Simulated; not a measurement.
# H_O in ZnO (P6_3mc), charge +2, part 2 of 2

One charge state (+2) of a hydrogen on a lattice site in ZnO (P6_3mc), run in a cell of 72 host atoms with 1 O taken out and 1 H put in.

Plane-wave PAW DFT, r2SCAN; relaxation and single points of a defect supercell at fixed charge in a uniform background.

So far: The structure; Relaxation, r2SCAN.

## (3) Levels and charges at this geometry

Level of this step: plane-wave PAW DFT, r2SCAN; single point of a charged defect supercell on the structure relaxed with r2SCAN; PAW set soft_1.

The relaxed structure is kept and the sampling changed to a 2×2×2 shifted mesh. This run also reports how far each state near the gap is spread, and the spin density at the nuclei.

The sampling is now a 2×2×2 shifted mesh.

qp2_M1.point/input.yaml reads:

```yaml
crystal:
  checkpoint: "../qp2_M1.relax.run"
  host: checkpoint
total_charge: 2
basis:
  ecutwfc: 500
  xc_grid: 2
hamiltonian:
  xc: r2scan
  pseudopotentials: { kind: paw, paw: { folder: soft_1 } }
kpoints:
  mp_grid: { grid: [2, 2, 2], shift: [0.5, 0.5, 0.5] }
magnetization:
  spin_polarized: true
  initial_magnetization: 1
  spin_locking: { lock_magnetization: hard }
scf:
  occupations: { method: fermi_dirac, width: 0.01 }
  max_iter: 60
output:
  forces: true
  eigenvalues: true
  charged_corrections:
    epsilon: [5.3, 5.3, 5.34]
    static_epsilon: [10.07, 10.07, 10.93]
    defect_position: [0.555556, 0.444444, 0.439946]
  eigenstates: { localisation: true }
  populations: true
  efg: {}
  band_densities: [{ bands: [v1, v1] }, { bands: [c1, c1] }]
  write_density: true
  write_potential: true
  volumetric_format: npy
checkpoint:
  read: "../qp2_M1.relax.run"
  write: "../qp2_M1.point.run"
  compress: false
  write_wavefunctions: false
  write_every: 100000
```

Launch:

```
> dft run input.yaml --threads 4 --pin off --max-ram 15073MiB --backend cpu --events-out ev --progress --plain --runs-dir out
```

Numbers of over 12 decimals in the logs are rounded to 6 here.

What it wrote:

```text
[...]
crystal.checkpoint: the structure is that of <dir>, a `relax` run, at its step 6: its result, under r2scan at a charge of 2 e; 72 atoms read, 0 with a starting moment; crystal.structure_sha256 for this input is
[...]
Crystal: 72 atoms, lattice volume = 850.248 Å³
Basis set: ecut = 500 eV, 21561 PW (Γ), exchange–correlation on 144×144×160 points (8 copies of the dense FFT grid, shifted against one another)
Bands: 393, of which v1, the nominal top of the filled ones, is band 321 counted from 1 (320 counted from 0)
Symmetry: 1 space group operations
[...]
k-points: 4 of 8 (time reversal used)
[...]
Stability of the state it starts from, as read at its close in the collinear treatment: not read, because the mixer in use, unlike msr1, does not test its closes by its own steps (another_mixer); its run was given moments
Starting moments: Σ|m| = 1 μB on 72 of 72 sites; this step starts from the density that it was given
[...]
SCF iter   1: F=—  HF=-139678.698974 eV  |F-HF|=—  |Δ(HF+E_count)|=         —  Δρ=2.00e-3 (↑6.47e-4 ↓2.00e-3)  dr2=1.88e-2  dr2_τ=3.09e-4  dr2_m=9.95e-3  M=1.000 μB ∫|m|=1.220 μB  β_m=1.20  ethr=2.74e-6  ⟨swp⟩=4.5  Hψ=20849  notcnv=0
[...]
spin=Collinear: Kerker preconditioning applied to the charge; magnetization (m = ρ↑ − ρ↓) channel mixes plain (no charge-response kernel on spin).
SCF iter   2: F=—  HF=-139678.702872 eV  |F-HF|=—  |Δ(HF+E_count)|=   3.90e-3  Δρ=7.45e-4 (↑6.81e-4 ↓7.45e-4)  dr2=1.03e-2  dr2_τ=5.50e-5  dr2_m=7.36e-5  M=1.000 μB ∫|m|=1.221 μB  β_m=1.20  ethr=2.74e-6  ⟨swp⟩=2.1  Hψ=6289  notcnv=0  κ⁻¹=1.0e0(r=1)
[...]
SCF iter  16: F=-139678.708104 eV  HF=-139678.708104 eV  |F-HF|=4.31e-9  |Δ(HF+E_count)|=   5.59e-8  Δρ=9.28e-7 (↑8.32e-7 ↓9.28e-7)  dr2=2.29e-8  dr2_τ=6.73e-11  dr2_m=2.87e-10  M=1.000 μB ∫|m|=1.219 μB  ethr=1.33e-11  ⟨swp⟩=7.0  Hψ=16489  notcnv=0
SCF 1 converged in 16 iterations: F = -139678.708104 eV  dr2 = 2.29e-8
[...]
this state was not tested for a lower state beside it, because the mixer in use, unlike msr1, does not test its closes by its own steps (another_mixer; see scf.mixing.algorithm and scf.lower_state_search)
SCF converged after 16 iterations
Magnetization: 1.0000 μB (321.0000 up, 320.0000 down)
Absolute magnetization: 1.2251 μB (∫|ρ↑−ρ↓|, with the PAW one-centre terms)
[...]
Per-site moments (μB) at R_I (Å): [(0.00752536, 0.809370), (0.012377, 0.811266), (0.010102, 0.799339), [... 69 left out ...]
Free energy (F): -139678.708104 eV
[...]
Internal energy: -139678.702285 eV  (E = F + TS)
E sigma→0 (E₀):  -139678.705194 eV
Entropy (-TS):   -0.005818 eV (-0.081 meV/atom)
Fermi energy:    6.664081 (↑ 7.811444, ↓ 6.642843) eV
[...]
--- Forces (eV/Å), atoms counted from 1 ---
  atom   1  Zn     0.00095910    -0.00338799    -0.00934710
  atom   2  Zn     0.00784082     0.00075022     0.00242384
  [... 25 atoms left out ...]
  atom  28  O      0.01645759    -0.00811601     0.01449560
  [... 1 atom left out ...]
  atom  30  Zn    -0.01432915    -0.00718196     0.00181112
  [... 1 atom left out ...]
  atom  32  O     -0.00094868    -0.00035621     0.00162151
  atom  33  Zn     0.01277703    -0.00457973    -0.02614169
  [... 1 atom left out ...]
  atom  35  H      0.03052170    -0.02514389     0.00216749
  atom  36  O     -0.01223748     0.00685313    -0.00138784
  [... 1 atom left out ...]
  atom  38  Zn     0.00907547     0.00585010     0.00141670
  [... 1 atom left out ...]
  atom  40  O     -0.02819420     0.01007061     0.00410755
  [... 19 atoms left out ...]
  atom  60  O      0.01068694    -0.01673373     0.00781006
  [... 1 atom left out ...]
  atom  62  Zn    -0.01077379     0.01976180    -0.00396590
  [... 10 atoms left out ...]
  max |Σ_I F_I| component: 2.91e-2 eV/Å
--- PAW observables at the nuclei: V_zz in 10²¹ V/m², potentials from the cell's mean, atoms counted from 1 ---
  [... 54 lines on atoms farther from the defect left out ...]
  atom  28  O  V_zz =    +1.252259   η = 0.3594   by run symmetry: allowed
            electrostatic potential = -623.652468 V   contact ρ = 2155.441743 e/Å³   contact ρ_s (e/Å³): all electrons +0.011852, valence +0.040345
  [... 2 lines on atoms farther from the defect left out ...]
  atom  30  Zn V_zz =    +9.995961   η = 0.0388   by run symmetry: allowed
[...]
atom  32  O  V_zz =    +0.860884   η = 0.3097   by run symmetry: allowed
[...]
atom  33  Zn V_zz =   +11.659868   η = 0.0062   by run symmetry: allowed
[...]
atom  35  H  V_zz =    +0.078444   η = 0.6626   by run symmetry: allowed
[...]
atom  36  O  V_zz =    +1.092795   η = 0.6215   by run symmetry: allowed
[...]
atom  38  Zn V_zz =    +8.761442   η = 0.0468   by run symmetry: allowed
[...]
atom  40  O  V_zz =    +0.795504   η = 0.1485   by run symmetry: allowed
[...]
atom  60  O  V_zz =    +1.256045   η = 0.3839   by run symmetry: allowed
[...]
atom  62  Zn V_zz =   +10.459016   η = 0.0361   by run symmetry: allowed
[...]
F Makov-Payne    = n/a  (the rows are of the electrons' constant alone; dft place-levels tells what screens the charge)
[...]
--- Band table (eV; the first three rows and the last of 8) ---
[...]
[... further k-points left out ...]
--- Löwdin populations: 72 sites ---
  site symbol       q [e]    m [muB]
     0     Zn     10.5050     0.0038
     1     Zn     10.5031     0.0064
  [... 25 atoms left out ...]
    27      O      7.2968     0.0171
  [... 1 atom left out ...]
    29     Zn     10.5434     0.0006
  [... 1 atom left out ...]
    31      O      7.2958     0.0177
    32     Zn     10.5420     0.0013
  [... 1 atom left out ...]
    34      H      1.5914    -0.0004
    35      O      7.2965     0.0194
  [... 1 atom left out ...]
    37     Zn     10.5416     0.0007
  [... 1 atom left out ...]
    39      O      7.2954     0.0198
  [... 19 atoms left out ...]
    59      O      7.2968     0.0171
  [... 1 atom left out ...]
    61     Zn     10.5435     0.0006
  [... 10 atoms left out ...]
  spilling = 0.008990 (of n_electrons = 641.000000)
--- Band densities, each state counted as filled ---
  window                                       electrons  max residual (eV)  cut levels
  bands: [v1, v1]                    1.000000 + 1.000000             4.8e-5           0
  bands: [c1, c1]                    1.000000 + 1.000000             2.5e-4           0
```

The job ended after 8.9 min (4 threads of Arm Neoverse V2, shared host; peak memory 8.2 GiB).

Reading the cycles: dr2 is the Hartree energy of the density residual (eV), the measure of convergence; HF is the Harris–Foulkes estimate of the energy, which meets the free energy F at convergence.

Under r2SCAN at a 2×2×2 shifted mesh the largest force component on this structure is 0.03 eV/Å.

From eigenstates.tsv, first k-point; energies on the run's zero. The participation number counts the atoms that a state is spread over, of 72; bands count from 0.

```csv
spin,band,energy (eV),occupation,participation,largest share on,share
down,315,6.345,1.00,45.7,O72,0.05
down,316,6.398,1.00,56.1,O47,0.03
down,317,6.414,1.00,50.6,O56,0.03
down,318,6.433,1.00,50.7,O63,0.04
down,319,6.552,1.00,55.0,O51,0.03
down,320,6.633,0.73,54.9,O23,0.03
down,321,9.444,0.00,68.5,Zn62,0.03
down,322,10.132,0.00,52.1,Zn38,0.04
down,323,10.172,0.00,49.9,H35,0.05
down,324,10.729,0.00,61.8,Zn69,0.03
down,325,10.878,0.00,31.4,H35,0.09
up,315,6.298,1.00,45.1,O72,0.05
up,316,6.352,1.00,55.5,O47,0.04
up,317,6.374,1.00,46.6,O12,0.04
up,318,6.386,1.00,51.0,O39,0.04
up,319,6.513,1.00,55.2,O51,0.03
up,320,6.585,1.00,56.5,O23,0.03
up,321,9.423,0.00,68.7,Zn62,0.03
up,322,10.114,0.00,52.4,Zn38,0.04
up,323,10.154,0.00,50.0,H35,0.05
up,324,10.710,0.00,61.8,Zn69,0.03
up,325,10.863,0.00,31.0,H35,0.09
```

Löwdin populations of the atoms near the centre, and their excess over far atoms of the same element, which can also hold differences between inequivalent host sites (the log counts sites from 0):

```csv
atom,distance from the centre (Å),electrons,excess
H35,0.05,1.591,-
Zn38,2.00,10.542,0.035
Zn30,2.03,10.543,0.037
Zn62,2.04,10.543,0.037
Zn33,2.06,10.542,0.036
O28,3.17,7.297,0.005
O60,3.17,7.297,0.005
O36,3.18,7.297,0.005
```

The atoms' spheres hold 1.05 of the 1 μB, none over 0.04 μB.

Isotropic hyperfine couplings from the contact spin densities (Fermi contact term with core polarisation, no dipolar part), the largest:

```csv
atom,isotope,distance from the centre (Å),contact spin density (e/Å³),A (MHz)
Zn50,67Zn,5.92,-0.216,-9.0
Zn2,67Zn,5.92,-0.215,-8.9
Zn66,67Zn,5.92,-0.215,-8.9
Zn10,67Zn,6.74,-0.210,-8.7
Zn42,67Zn,6.74,-0.210,-8.7
Zn18,67Zn,6.74,-0.204,-8.5
Zn53,67Zn,6.47,-0.186,-7.7
Zn21,67Zn,6.46,-0.176,-7.3
Zn49,67Zn,5.94,-0.173,-7.2
Zn34,67Zn,4.94,-0.171,-7.1
```

Spin density in the ac plane at fractional y = 0.444, through the centre, with atoms of Zn and O and H within 0.45 Å of it.

Ten even steps from '0' (-0.05 × 1e-2 e/Å³) to '9' (4.03 × 1e-2 e/Å³), each cell a mean:
```
000014520000014520000014530
000017940000015730000027940
000001110000000000000001110
000000000000000000000000000
000000000000000000000000000
000004720000003510000004720
000002310000001200000002310
000000000000000000000000000
000000000000000000000000000
000000000000000000000000000
000000000000000000000000000
000000000000000000000000000
000001310000000000000002310
000002410000000000000002410
000000100000000000000001100
000000000000000000000000000
000000000000000000000000000
000004610000001200000003610
000002300000001100000001310
000000000000000000000000000
000000000000000000000000000
000000000000000000000000000
000000000000000000000000000
000000000000000000000000000
```
Columns run along a (9.7 Å), rows up along c (10.4 Å). Atoms in or near the plane, at fractional coordinates: Zn at (0.22, 0.25), O at (0.22, 0.44), Zn at (0.22, 0.75), O at (0.22, 0.94), Zn at (0.56, 0.24), H at (0.55, 0.44), Zn at (0.56, 0.75), O at (0.56, 0.94), Zn at (0.89, 0.25), O at (0.89, 0.44), Zn at (0.89, 0.75), O at (0.89, 0.94).

Electrostatic potential energy in the ac plane at fractional y = 0.444, through the centre, with atoms of Zn and O and H within 0.45 Å of it. With pseudopotentials it is smooth inside the atoms' cores, unlike the true potential.

Ten even steps from '0' (-52 eV) to '9' (11 eV), each cell a mean:
```
988974358988973359988974359
999973248999973249999973248
999996579999997689999996579
999998889999998789999998889
999963248999962147999963248
999840016999830016999830016
999851026999851027999841026
999986579999986679999986569
999999999999999999999999999
999999999999999999999999999
999999999999999999999999999
988998899988999999988998899
988984358988997689988974359
999973248999996489999963249
999996579999999999999996579
999998889999998899999998889
999963248999974358999963248
999830016999840016999840016
999840026999840016999841026
999985579999975468999986569
999999999999999999999999999
999999999999999999999999999
999999999999999999999999999
988998899988998799988998899
```
Columns run along a (9.7 Å; values clipped at the 3rd and 97th percentile), rows up along c (10.4 Å). Atoms in or near the plane, at fractional coordinates: Zn at (0.22, 0.25), O at (0.22, 0.44), Zn at (0.22, 0.75), O at (0.22, 0.94), Zn at (0.56, 0.24), H at (0.55, 0.44), Zn at (0.56, 0.75), O at (0.56, 0.94), Zn at (0.89, 0.25), O at (0.89, 0.44), Zn at (0.89, 0.75), O at (0.89, 0.94).

Valence density in the ac plane at fractional y = 0.444, through the centre, with atoms of Zn and O and H within 0.45 Å of it. It is the smooth field of the valence electrons, not physical close to the nuclei.

Ten steps, logarithmic in the rise over the least value, from '_' (0 e/Å³) to '@' (31 e/Å³), each cell a mean:
```
........--++**==::........--++**==::........--++**==::
..____..--****++::..____..--****++::..____..--****++::
________::====--..________::--==--..________::====--..
________..::::..__________..::::..__________..::::..__
________::==++--..________::++**--..________::==++--..
______..==%%@@**::..____..==%%@@**::..____..==%%@@##::
........--##%%++::........--**%%++::........--##%%++::
..........::--::............::::..............::--::..
____________________..________________..______________
______________________________________________________
______________________________________________________
..........::--::........____....______........::--::..
........--++**==::......__..::::..____......--++**==::
______..--****++::..______..::--..________..==****++::
________::====--..__________......__________::====--..
________..::::..____________....____________..::::..__
________::==++--..________..--==::..________::==++--..
..____..==%%@@**::..____..==%%@@**::..____..--%%@@##::
........--##%%++::........==##@@**::........--##%%**::
..........::--::............----::............::--::..
______________________________________________________
______________________________________________________
______________________________________________________
..........::--::............::--::............::--::..
```
Columns run along a (9.7 Å), rows up along c (10.4 Å). Atoms in or near the plane, at fractional coordinates: Zn at (0.22, 0.25), O at (0.22, 0.44), Zn at (0.22, 0.75), O at (0.22, 0.94), Zn at (0.56, 0.24), H at (0.55, 0.44), Zn at (0.56, 0.75), O at (0.56, 0.94), Zn at (0.89, 0.25), O at (0.89, 0.44), Zn at (0.89, 0.75), O at (0.89, 0.94).

From the caveats of place-levels on the r2SCAN run of this state at a 2×2×2 shifted mesh, each cut to its opening words:

- charge +2 (1 μB): it parts from the run at its places by a charge that spreads by about 3.2 Å along one vector (1.5 Å or more is wide), by its potential at epsilon [5.3, 5.3, [...]
- charge +2 (1 μB): a band-filling correction moves a carrier to the host's band edge, which changes its energy by -0.428 eV
- charge +2 (1 μB): its moments are held at its close (magnetization.spin_locking), by a field of 0.021 eV a Bohr magneton, and its energy and levels are of the state that this [...]
- charge +2 (1 μB): flagged: stability check not made

## (4) Summary of results

```yaml
charge: +2
total_moment: 1.00 μB, locked in the input
energy_gained_in_the_first_finished_relaxation_of_this_state_as_set_up: 1.36 eV, from the randomly displaced start
largest_displacement_from_the_ideal_sites: 0.08 Å
neighbours_of_h35: Zn 1.96, Zn 2.03, Zn 2.05, Zn 2.09, O 3.13, O 3.16, O 3.17, O 3.18, O 3.18, O 3.18, O 3.21, O 3.21, O 3.21, O 3.22 Å
move_of_h35_off_its_site: 0.05 Å
states_at_the_filling_edge: filled in part
```

At charge +2 the cell relaxes by 1.36 eV from its start (a figure that depends in part on that start) in its first finished relaxation; after the last one (r2SCAN) atoms stand up to 0.08 Å from the ideal sites. place-levels (r2SCAN) holds charge +2 at 1 μB, and puts (+2/+1) at 0.00 eV (with band filling) above the valence top, with a gap of 1.23 eV. The energy fell by 1.359 eV from the randomly displaced start; against the sites as typed, Zn33 ends farthest off, by 0.08 Å. Against a neutral run at the same places, place-levels reads the difference in charge as wide (3.21 Å where it is widest against the cell, wide from 1.46 Å); the carrier so read can be that of either run. Under r2SCAN at a 2×2×2 shifted mesh, some levels at the filling edge are filled in part, under a smearing of 0.01 eV. Under r2SCAN at a 2×2×2 shifted mesh, the place-levels run that reads this state adds a band-filling term of -0.43 eV, which it does where it finds carriers beyond a band edge of the host. Under r2SCAN the spin or a carrier reads as spread out; as far as it is, those hyperfine couplings shrink as the cell grows and aren't those of a centre alone. Keep in mind: r2SCAN makes the gap too small and tends to spread out bound carriers.

[Logs are printed without paths, hosts, clocks, repeated set-up lines and the standing remarks that a program may print on its own settings, such as how far it seeks lower states.]

[Hosts, paths, dates, database ids (printed as entryN), source tags and the programs' standing remarks are cut or masked in the printed files.]

[A defect's name tells the site on which it was built; relaxed atoms can leave that site.]

[For some hosts the program warned that the k-mesh of the response run may be too coarse for force constants and the static dielectric constant; such warnings are not shown here.]
